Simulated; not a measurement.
# BaSnF6 (R-3): the host for defect calculations

Aim: the runs on the perfect crystal BaSnF6 (R-3) that a defect calculation needs first.

Calculated with an electronic-structure code; plane-wave PAW DFT, PBEsol; relaxation of the defect-free supercell from random displacements, a test of the host's stability.

## (1) Set-up

The cell holds 64 atoms: 8 Ba, 8 Sn and 48 F. Its edges and angles: a = 9.874 Å, b = 9.874 Å, c = 9.874 Å, α = 97.5°, β = 97.5°, γ = 97.5°.

## (2) Defect free supercell relaxed from displaced atoms

The input displaces the atoms at random before the relaxation, so that it can leave a symmetric saddle if there is one.

pristine.rattled/input.yaml

```yaml
crystal:
  lattice:
    - [7.421030553, 4.2845339543, 4.9054412617]
    - [-7.421030553, 4.2845339543, 4.9054412617]
    - [0.0, -8.569068008, 4.9054411749]
  atoms:
    - { symbol: Ba, position: [0.0, 0.0, 0.0] }
    - { symbol: Sn, position: [0.25, 0.25, 0.25] }
    - { symbol: F, position: [0.1293100952, 0.0851092702, 0.2842748916] }
    - { symbol: F, position: [0.2842748916, 0.1293100952, 0.0851092702] }
    - { symbol: F, position: [0.4148907298, 0.2157251084, 0.3706899048] }
    - { symbol: F, position: [0.2157251084, 0.3706899048, 0.4148907298] }
    - { symbol: F, position: [0.3706899048, 0.4148907298, 0.2157251084] }
    - { symbol: F, position: [0.0851092702, 0.2842748916, 0.1293100952] }
    - { symbol: Ba, position: [0.0, 0.0, 0.5] }
    - { symbol: Sn, position: [0.25, 0.25, 0.75] }
    - { symbol: F, position: [0.1293100952, 0.0851092702, 0.7842748916] }
    - { symbol: F, position: [0.2842748916, 0.1293100952, 0.5851092702] }
    - { symbol: F, position: [0.4148907298, 0.2157251084, 0.8706899048] }
    - { symbol: F, position: [0.2157251084, 0.3706899048, 0.9148907298] }
    - { symbol: F, position: [0.3706899048, 0.4148907298, 0.7157251084] }
    - { symbol: F, position: [0.0851092702, 0.2842748916, 0.6293100952] }
    - { symbol: Ba, position: [0.0, 0.5, 0.0] }
    - { symbol: Sn, position: [0.25, 0.75, 0.25] }
    - { symbol: F, position: [0.1293100952, 0.5851092702, 0.2842748916] }
    - { symbol: F, position: [0.2842748916, 0.6293100952, 0.0851092702] }
    - { symbol: F, position: [0.4148907298, 0.7157251084, 0.3706899048] }
    - { symbol: F, position: [0.2157251084, 0.8706899048, 0.4148907298] }
    - { symbol: F, position: [0.3706899048, 0.9148907298, 0.2157251084] }
    - { symbol: F, position: [0.0851092702, 0.7842748916, 0.1293100952] }
    - { symbol: Ba, position: [0.0, 0.5, 0.5] }
    - { symbol: Sn, position: [0.25, 0.75, 0.75] }
    - { symbol: F, position: [0.1293100952, 0.5851092702, 0.7842748916] }
    - { symbol: F, position: [0.2842748916, 0.6293100952, 0.5851092702] }
    - { symbol: F, position: [0.4148907298, 0.7157251084, 0.8706899048] }
    - { symbol: F, position: [0.2157251084, 0.8706899048, 0.9148907298] }
    - { symbol: F, position: [0.3706899048, 0.9148907298, 0.7157251084] }
    - { symbol: F, position: [0.0851092702, 0.7842748916, 0.6293100952] }
    - { symbol: Ba, position: [0.5, 0.0, 0.0] }
    - { symbol: Sn, position: [0.75, 0.25, 0.25] }
    - { symbol: F, position: [0.6293100952, 0.0851092702, 0.2842748916] }
    - { symbol: F, position: [0.7842748916, 0.1293100952, 0.0851092702] }
    - { symbol: F, position: [0.9148907298, 0.2157251084, 0.3706899048] }
    - { symbol: F, position: [0.7157251084, 0.3706899048, 0.4148907298] }
    - { symbol: F, position: [0.8706899048, 0.4148907298, 0.2157251084] }
    - { symbol: F, position: [0.5851092702, 0.2842748916, 0.1293100952] }
    - { symbol: Ba, position: [0.5, 0.0, 0.5] }
    - { symbol: Sn, position: [0.75, 0.25, 0.75] }
    - { symbol: F, position: [0.6293100952, 0.0851092702, 0.7842748916] }
    - { symbol: F, position: [0.7842748916, 0.1293100952, 0.5851092702] }
    - { symbol: F, position: [0.9148907298, 0.2157251084, 0.8706899048] }
    - { symbol: F, position: [0.7157251084, 0.3706899048, 0.9148907298] }
    - { symbol: F, position: [0.8706899048, 0.4148907298, 0.7157251084] }
    - { symbol: F, position: [0.5851092702, 0.2842748916, 0.6293100952] }
    - { symbol: Ba, position: [0.5, 0.5, 0.0] }
    - { symbol: Sn, position: [0.75, 0.75, 0.25] }
    - { symbol: F, position: [0.6293100952, 0.5851092702, 0.2842748916] }
    - { symbol: F, position: [0.7842748916, 0.6293100952, 0.0851092702] }
    - { symbol: F, position: [0.9148907298, 0.7157251084, 0.3706899048] }
    - { symbol: F, position: [0.7157251084, 0.8706899048, 0.4148907298] }
    - { symbol: F, position: [0.8706899048, 0.9148907298, 0.2157251084] }
    - { symbol: F, position: [0.5851092702, 0.7842748916, 0.1293100952] }
    - { symbol: Ba, position: [0.5, 0.5, 0.5] }
    - { symbol: Sn, position: [0.75, 0.75, 0.75] }
    - { symbol: F, position: [0.6293100952, 0.5851092702, 0.7842748916] }
    - { symbol: F, position: [0.7842748916, 0.6293100952, 0.5851092702] }
    - { symbol: F, position: [0.9148907298, 0.7157251084, 0.8706899048] }
    - { symbol: F, position: [0.7157251084, 0.8706899048, 0.9148907298] }
    - { symbol: F, position: [0.8706899048, 0.9148907298, 0.7157251084] }
    - { symbol: F, position: [0.5851092702, 0.7842748916, 0.6293100952] }
basis:
  ecutwfc: 420
  xc_grid: 2
hamiltonian:
  xc: pbesol
kpoints:
  mp_grid: { grid: [1, 1, 1] }
scf:
  occupations: { method: fermi_dirac, width: 0.01 }
  max_iter: 80
output:
  forces: true
relax:
  f_tol: 0.01
  max_steps: 120
  random_displacement: { amplitude: 0.08, seed: 8115 }
checkpoint:
  write: "../pristine.rattled.run"
  compress: false
  write_wavefunctions: false
  write_every: 100000
```

The run is started by

```bash
dft run input.yaml --threads 4 --pin off --max-ram 7536MiB --backend cpu --events-out ev --progress --plain --runs-dir out
```

Numbers of over 12 decimals in the logs are rounded to 6 here.

Log:

```text
[... repeated set-up lines and file paths are left out, and long positions are rounded to six places ...]
Engine: dft, aarch64-unknown-linux-gnu
Pseudopotentials: kind: paw
Pseudopotential: Ba, paw, valence charge 10, recommended cutoff 420 eV (normal), Ba.paw
Pseudopotential: Sn, paw, valence charge 14, recommended cutoff 420 eV (normal), Sn.paw
Pseudopotential: F, paw, valence charge 7, recommended cutoff 420 eV (normal), F.paw
Functional definition: PBEsol
  exchange = pbesol_x
  correlation = pbesol_c
Crystal: 64 atoms, lattice volume = 935.830 Å³
Basis set: ecut = 420 eV, 18341 PW (Γ), exchange–correlation on 144×144×144 points (8 copies of the dense FFT grid, shifted against one another)
Bands: 328, of which v1, the nominal top of the filled ones, is band 264 counted from 1 (263 counted from 0)
Symmetry: 1 space group operations
k-points: 1
Non-local potential: Ba, projectors of the file, l = 0: 3, l = 1: 2, l = 2: 2, l = 3: 2
Non-local potential: Sn, projectors of the file, l = 0: 2, l = 1: 2, l = 2: 2, l = 3: 2
Non-local potential: F, projectors of the file, l = 0: 2, l = 1: 2, l = 2: 1
PAW form: soft (Blöchl's): semilocal exchange-correlation on the pseudo side does not see the compensation charge
PAW frozen core: Ba, regenerated for the run's functional, and the local potential with it (the file was generated under x = pbe(κ = 0.804, μ = 0.219515), c = pbe(β = 0.066725))
PAW frozen core: Sn, regenerated for the run's functional, and the local potential with it (the file was generated under x = pbe(κ = 0.804, μ = 0.219515), c = pbe(β = 0.066725))
PAW frozen core: F, regenerated for the run's functional, and the local potential with it (the file was generated under x = pbe(κ = 0.804, μ = 0.219515), c = pbe(β = 0.066725))
PAW one-centre angular grid: Ba, 194 points (default); XC on 64 Gauss nodes
PAW one-centre angular grid: Sn, 590 points (default); XC on 64 Gauss nodes
PAW one-centre angular grid: F, 110 points (default); XC on 64 Gauss nodes
Initial density: superposition of atomic densities (neutral atoms: chi_scale 0, normalization atom), corrected by the library's trained network
Initial wavefunctions: pseudopotential atomic-orbital guess
Functional: x = pbesol(κ = 0.804, μ = 0.123457), c = pbesol(β = 0.046)
SCF iter   1: F=—  HF=-132981.668110 eV  |F-HF|=—  |Δ(HF+E_count)|=         —  Δρ=1.41e-2  dr2=1.18e0  ethr=1.77e-3  ⟨swp⟩=7.0  Hψ=1516  notcnv=0  defer=45
preconditioner: auto → Resta (q_TF=auto, 2.480 Å⁻¹)  ε∞=3.3  [insulator: Δε(μ)=4.479 eV  Ē_g=18.247 eV  σ=0.010 eV  W_gap=1.00  n_scr=224 (ndim 8)  ℏωp=27.9 eV  f_vac=0.066  D(μ)=0.00/eV (n_scr^D=0)  ε∞_Penn≈3.3]
SCF iter   2: F=—  HF=-132981.331068 eV  |F-HF|=—  |Δ(HF+E_count)|=   3.37e-1  Δρ=2.43e-3  dr2=1.98e-2  ethr=2.24e-4  ⟨swp⟩=2.0  Hψ=596  notcnv=0  defer=56
SCF iter   3: F=—  HF=-132981.328837 eV  |F-HF|=—  |Δ(HF+E_count)|=   2.23e-3  Δρ=8.35e-4  dr2=4.32e-3  ethr=3.74e-6  ⟨swp⟩=2.0  Hψ=510  notcnv=0  defer=56
SCF iter   4: F=—  HF=-132981.330611 eV  |F-HF|=—  |Δ(HF+E_count)|=   1.77e-3  Δρ=3.08e-4  dr2=5.72e-4  ethr=8.18e-7  ⟨swp⟩=2.0  Hψ=488  notcnv=0  defer=56
SCF iter   5: F=—  HF=-132981.332101 eV  |F-HF|=—  |Δ(HF+E_count)|=   1.49e-3  Δρ=1.06e-4  dr2=7.14e-5  ethr=1.08e-7  ⟨swp⟩=2.0  Hψ=528  notcnv=0  defer=56
SCF iter   6: F=—  HF=-132981.332143 eV  |F-HF|=—  |Δ(HF+E_count)|=   4.19e-5  Δρ=2.25e-5  dr2=4.14e-6  ethr=1.35e-8  ⟨swp⟩=2.0  Hψ=527  notcnv=0  defer=56
SCF iter   7: F=-132981.332149 eV  HF=-132981.332150 eV  |F-HF|=1.21e-6  |Δ(HF+E_count)|=   7.36e-6  Δρ=1.93e-5  dr2=2.18e-6  ethr=4.73e-10  ⟨swp⟩=5.0  Hψ=1222  notcnv=0
SCF 1 converged in 7 iterations: F = -132981.332149 eV  dr2 = 2.18e-6
  greatest PAW one-centre occupation: 0.998 electrons in one spin orbital (limit 2), on the Sn atom at site 33 (counted from 0), in its partial waves of l = 2
relax step   1: F+E_penalty+E_count = -132981.33214886 eV  Δ(F+E_penalty+E_count) = +0.000e0 eV  max|allowed force component| = 4.004e0 eV/Å  Δτ_max = 0.0000 Å  (7 SCF iters, dr2 threshold 2.50e-6 eV, accepted)
[... the SCF cycles and remarks between the steps are left out from here to the last step ...]
relax step   2: F+E_penalty+E_count = -132983.28869731 eV  Δ(F+E_penalty+E_count) = -1.957e0 eV  max|allowed force component| = 1.316e0 eV/Å  Δτ_max = 0.1977 Å  (7 SCF iters, dr2 threshold 1.00e-4 eV, accepted)
relax step   3: F+E_penalty+E_count = -132983.79838870 eV  Δ(F+E_penalty+E_count) = -5.097e-1 eV  max|allowed force component| = 3.111e-2 eV/Å  Δτ_max = 0.1388 Å  (6 SCF iters, dr2 threshold 1.00e-4 eV, accepted)
relax step   4: F+E_penalty+E_count = -132983.79840865 eV  Δ(F+E_penalty+E_count) = -1.995e-5 eV  max|allowed force component| = 3.207e-2 eV/Å  Δτ_max = 0.0000 Å  (5 SCF iters, accepted)
SCF iter   1: F=—  HF=-132983.803847 eV  |F-HF|=—  |Δ(HF+E_count)|=         —  Δρ=2.08e-3  dr2=1.39e-2  ethr=5.02e-5  ⟨swp⟩=3.0  Hψ=634  notcnv=0  defer=56
SCF iter   2: F=—  HF=-132983.799597 eV  |F-HF|=—  |Δ(HF+E_count)|=   4.25e-3  Δρ=9.12e-4  dr2=2.24e-3  ethr=2.63e-6  ⟨swp⟩=3.0  Hψ=640  notcnv=0  defer=56
SCF iter   3: F=—  HF=-132983.799244 eV  |F-HF|=—  |Δ(HF+E_count)|=   3.52e-4  Δρ=1.94e-4  dr2=1.56e-4  ethr=4.24e-7  ⟨swp⟩=2.0  Hψ=536  notcnv=0  defer=56
SCF iter   4: F=—  HF=-132983.799260 eV  |F-HF|=—  |Δ(HF+E_count)|=   1.58e-5  Δρ=7.83e-5  dr2=3.22e-5  ethr=2.96e-8  ⟨swp⟩=3.0  Hψ=527  notcnv=0  defer=56
SCF iter   5: F=—  HF=-132983.800866 eV  |F-HF|=—  |Δ(HF+E_count)|=   1.61e-3  Δρ=2.33e-5  dr2=4.21e-6  ethr=6.11e-9  ⟨swp⟩=3.0  Hψ=415  notcnv=0  defer=56
SCF iter   6: F=—  HF=-132983.800866 eV  |F-HF|=—  |Δ(HF+E_count)|=   5.41e-7  Δρ=5.57e-6  dr2=2.57e-7  ethr=7.97e-10  ⟨swp⟩=3.0  Hψ=677  notcnv=0  defer=56
SCF iter   7: F=-132983.800866 eV  HF=-132983.800866 eV  |F-HF|=6.28e-8  |Δ(HF+E_count)|=   8.29e-8  Δρ=4.03e-6  dr2=9.72e-8  ethr=1.89e-11  ⟨swp⟩=5.0  Hψ=1243  notcnv=0
SCF 5 converged in 7 iterations: F = -132983.800866 eV  dr2 = 9.72e-8
relax step   5: F+E_penalty+E_count = -132983.80086609 eV  Δ(F+E_penalty+E_count) = -2.457e-3 eV  max|allowed force component| = 2.021e-3 eV/Å  Δτ_max = 0.0179 Å  (7 SCF iters, accepted)
SCF converged after 7 iterations
Free energy (F): -132983.800866 eV
Harris-Foulkes:  -132983.800866 eV  (|F-HF|=6.28e-8)
Internal energy: -132983.800866 eV  (E = F + TS)
E sigma→0 (E₀):  -132983.800866 eV
Fermi energy:    5.935499 eV
--- Per-component energies (eV) ---
  E_band       = -2805.280318
  E_kinetic    = 12753.488152
  E_local      = -40173.413289  (includes V_loc(G=0)·N_el)
  E_nonlocal   = 3789.099661
  E_hartree    = 16987.631907
  E_xc         = -8112.799113
  E_vxc        = -6695.896442  (∫ρ·V_xc dr)
  E_paw        = -83043.751804  (= ΣΔE_a)
  E_vpaw       = -6453.925283  (= ΣTr[D̂ρ^β])
  E_aug_tail   = 0.097364  (compensation charges beyond the density's cutoff)
  E_ewald      = -35189.681173
  E_core_change = 5.527430  (= ΣΔE_core)
  E_smearing   = -0.000000  (= −TS)
  E_closure    = -0.000000  (closes the sum)
  Σ components = -132983.800866   (vs F -132983.800866, Δ=0.00e0)
--- Forces (eV/Å), atoms counted from 1 ---
  atom   1  Ba     0.00049736     0.00043154     0.00001294
  atom   2  Sn    -0.00060313    -0.00130630     0.00130947
  atom   3  F     -0.00012710    -0.00075064    -0.00019889
  atom   4  F     -0.00100594    -0.00045395    -0.00005819
  atom   5  F     -0.00110883    -0.00161253     0.00042181
  atom   6  F     -0.00070222    -0.00104265    -0.00088232
  atom   7  F     -0.00090519    -0.00108951     0.00027586
  atom   8  F     -0.00019668    -0.00084880    -0.00078492
  atom   9  Ba     0.00013565    -0.00054565     0.00041215
  atom  10  Sn    -0.00014828    -0.00036529    -0.00158911
  atom  11  F      0.00096405    -0.00029680     0.00082930
  atom  12  F      0.00056713    -0.00117524     0.00030841
  atom  13  F      0.00061999    -0.00007932     0.00093694
  atom  14  F      0.00000599    -0.00105864     0.00055246
  atom  15  F      0.00043529    -0.00004729    -0.00061350
  atom  16  F      0.00013843    -0.00088223     0.00014630
  atom  17  Ba     0.00002230    -0.00041700    -0.00037274
  atom  18  Sn     0.00114561    -0.00042623    -0.00050798
  atom  19  F      0.00093198     0.00198816    -0.00006864
  atom  20  F      0.00027149     0.00083317    -0.00035858
  atom  21  F      0.00155695     0.00051771    -0.00020553
  atom  22  F      0.00135349    -0.00008857     0.00027476
  atom  23  F     -0.00084682     0.00003509    -0.00023131
  atom  24  F     -0.00040186    -0.00011905    -0.00058643
  atom  25  Ba    -0.00006930     0.00055676     0.00023552
  atom  26  Sn     0.00021978     0.00166532     0.00003657
  atom  27  F      0.00051939    -0.00090932    -0.00103323
  atom  28  F     -0.00094033     0.00023701    -0.00032332
  atom  29  F     -0.00015286     0.00011736    -0.00069930
  atom  30  F     -0.00001869    -0.00006501     0.00038550
  atom  31  F      0.00074577    -0.00021360    -0.00014868
  atom  32  F     -0.00135992    -0.00049263    -0.00013221
  atom  33  Ba    -0.00002433    -0.00049945    -0.00102418
  atom  34  Sn    -0.00129054    -0.00097956     0.00046905
  atom  35  F     -0.00061878     0.00097980    -0.00009571
  atom  36  F     -0.00139878     0.00048045    -0.00025314
  atom  37  F     -0.00026934     0.00067843    -0.00045731
  atom  38  F     -0.00048547    -0.00006681     0.00089715
  atom  39  F     -0.00100651     0.00010856     0.00015740
  atom  40  F     -0.00074794     0.00087899     0.00025089
  atom  41  Ba     0.00043616     0.00007127    -0.00035519
  atom  42  Sn     0.00009991     0.00166778     0.00098052
  atom  43  F     -0.00008375     0.00051295    -0.00080436
  atom  44  F     -0.00003112     0.00093788    -0.00036293
  atom  45  F      0.00134888     0.00114101    -0.00029165
  atom  46  F      0.00117420     0.00065307    -0.00033801
  atom  47  F      0.00034020     0.00019993     0.00048033
  atom  48  F     -0.00057152     0.00065185     0.00117587
  atom  49  Ba     0.00101894     0.00087387     0.00039477
  atom  50  Sn     0.00202182     0.00085493    -0.00131296
  atom  51  F      0.00100862    -0.00035792     0.00067143
  atom  52  F     -0.00043016     0.00045167     0.00067513
  atom  53  F     -0.00000379     0.00011688     0.00113153
  atom  54  F     -0.00007681    -0.00077747    -0.00039261
  atom  55  F     -0.00121594    -0.00080680     0.00120229
  atom  56  F      0.00060228    -0.00013073    -0.00059701
  atom  57  Ba    -0.00012642    -0.00001843     0.00015909
  atom  58  Sn    -0.00148518     0.00040314     0.00019635
  atom  59  F      0.00057462    -0.00027158     0.00091609
  atom  60  F      0.00042471    -0.00000781    -0.00019580
  atom  61  F      0.00006331     0.00032854     0.00066418
  atom  62  F     -0.00028163    -0.00019590     0.00019188
  atom  63  F     -0.00068002     0.00043663    -0.00076671
  atom  64  F      0.00019281    -0.00040562    -0.00071859
  max |Σ_I F_I| component: 2.20e-5 eV/Å
--- Relaxed structure (5 steps of the walk, 5 accepted, 0 SCFs on fresh bases) ---
  F+E_penalty+E_count = -132983.80086609 eV   max|allowed force component| = 2.021e-3 eV/Å
  atoms:
    - { symbol: Ba, position: [0.000570, 8.70133521724785e-5, 0.000674] }
    - { symbol: Sn, position: [0.250719, 0.250053, 0.250573] }
    - { symbol: F, position: [0.129761, 0.085481, 0.284937] }
    - { symbol: F, position: [0.284963, 0.129156, 0.085894] }
    - { symbol: F, position: [0.415406, 0.215640, 0.371326] }
    - { symbol: F, position: [0.216535, 0.370996, 0.415259] }
    - { symbol: F, position: [0.371591, 0.414665, 0.216149] }
    - { symbol: F, position: [0.086084, 0.284531, 0.129794] }
    - { symbol: Ba, position: [0.000571, 7.351338435312993e-5, 0.500693] }
    - { symbol: Sn, position: [0.250593, 0.250163, 0.750609] }
    - { symbol: F, position: [0.129588, 0.085539, 0.784831] }
    - { symbol: F, position: [0.284944, 0.129377, 0.585905] }
    - { symbol: F, position: [0.415173, 0.215709, 0.871477] }
    - { symbol: F, position: [0.216222, 0.370990, 0.915269] }
    - { symbol: F, position: [0.371520, 0.414828, 0.716388] }
    - { symbol: F, position: [0.085996, 0.284634, 0.629744] }
    - { symbol: Ba, position: [0.000582, 0.500096, 0.000741] }
    - { symbol: Sn, position: [0.250516, 0.750157, 0.250775] }
    - { symbol: F, position: [0.129673, 0.585530, 0.285222] }
    - { symbol: F, position: [0.284888, 0.629212, 0.086190] }
    - { symbol: F, position: [0.415135, 0.715871, 0.371729] }
    - { symbol: F, position: [0.216091, 0.871088, 0.415340] }
    - { symbol: F, position: [0.371425, 0.914756, 0.216391] }
    - { symbol: F, position: [0.085908, 0.784429, 0.129816] }
    - { symbol: Ba, position: [0.000593, 0.500059, 0.500721] }
    - { symbol: Sn, position: [0.250587, 0.750098, 0.750722] }
    - { symbol: F, position: [0.129742, 0.585465, 0.785109] }
    - { symbol: F, position: [0.285052, 0.629193, 0.586162] }
    - { symbol: F, position: [0.415233, 0.715872, 0.871693] }
    - { symbol: F, position: [0.216111, 0.870985, 0.915287] }
    - { symbol: F, position: [0.371366, 0.914787, 0.716325] }
    - { symbol: F, position: [0.085958, 0.784313, 0.629734] }
    - { symbol: Ba, position: [0.500614, 8.967871826143226e-5, 0.000729] }
    - { symbol: Sn, position: [0.750646, 0.249958, 0.250739] }
    - { symbol: F, position: [0.629867, 0.085288, 0.285155] }
    - { symbol: F, position: [0.785074, 0.129072, 0.086147] }
    - { symbol: F, position: [0.915282, 0.215678, 0.371685] }
    - { symbol: F, position: [0.716228, 0.370874, 0.415320] }
    - { symbol: F, position: [0.871506, 0.414588, 0.216352] }
    - { symbol: F, position: [0.585982, 0.284195, 0.129821] }
    - { symbol: Ba, position: [0.500592, 0.000106, 0.500733] }
    - { symbol: Sn, position: [0.750491, 0.250078, 0.750811] }
    - { symbol: F, position: [0.629751, 0.085413, 0.785282] }
    - { symbol: F, position: [0.784957, 0.129145, 0.586266] }
    - { symbol: F, position: [0.915158, 0.215894, 0.871770] }
    - { symbol: F, position: [0.716041, 0.371003, 0.915366] }
    - { symbol: F, position: [0.871301, 0.414710, 0.716356] }
    - { symbol: F, position: [0.585821, 0.284214, 0.629811] }
    - { symbol: Ba, position: [0.500515, 0.500100, 0.000721] }
    - { symbol: Sn, position: [0.750532, 0.750086, 0.250731] }
    - { symbol: F, position: [0.629558, 0.585507, 0.285094] }
    - { symbol: F, position: [0.784757, 0.629102, 0.086091] }
    - { symbol: F, position: [0.915146, 0.715592, 0.371525] }
    - { symbol: F, position: [0.716362, 0.871007, 0.415424] }
    - { symbol: F, position: [0.871512, 0.914611, 0.216300] }
    - { symbol: F, position: [0.585905, 0.784546, 0.129928] }
    - { symbol: Ba, position: [0.500587, 0.500063, 0.500688] }
    - { symbol: Sn, position: [0.750590, 0.750024, 0.750718] }
    - { symbol: F, position: [0.629570, 0.585398, 0.784898] }
    - { symbol: F, position: [0.784917, 0.629219, 0.586021] }
    - { symbol: F, position: [0.915150, 0.715512, 0.871587] }
    - { symbol: F, position: [0.716257, 0.870837, 0.915404] }
    - { symbol: F, position: [0.871607, 0.914655, 0.716526] }
    - { symbol: F, position: [0.586025, 0.784585, 0.629882] }
```

Wall time 82 s (4 threads of Arm Neoverse N1, shared host); peak memory 1.2 GiB.

Relaxation path:

```tsv
step	energy less that of the first step (eV)	largest force component (eV/Å)
1	0.0000	4.0037
2	-1.9565	1.3156
3	-2.4662	0.0311
4	-2.4663	0.0321
5	-2.4687	0.0020
```

The relaxation ends 39 meV an atom lower than the displaced start, with a largest force component of 0.0020 eV/Å.

## (3) What came out

```json
{"symmetric supercell less the displaced and relaxed one": "0.000 eV"}
```

What this shows: The energy fell by 2.469 eV from the randomly displaced start; against the sites as typed, F7 ends farthest off, by 0.01 Å, once the mean shift is taken out. The displaced cell ends within 0.01 eV of the symmetric one, so no lower structure shows in this supercell. All at zero temperature.

[Logs are printed without paths, hosts, clocks, repeated set-up lines and the standing remarks that a program may print on its own settings, such as how far it seeks lower states.]

[Hosts, paths, dates, database ids (printed as entryN), source tags and the programs' standing remarks are cut or masked in the printed files.]

[Runs of the host that timed out are not shown.]

[For some hosts the program warned that the k-mesh of the response run may be too coarse for force constants and the static dielectric constant; such warnings are not always shown.]
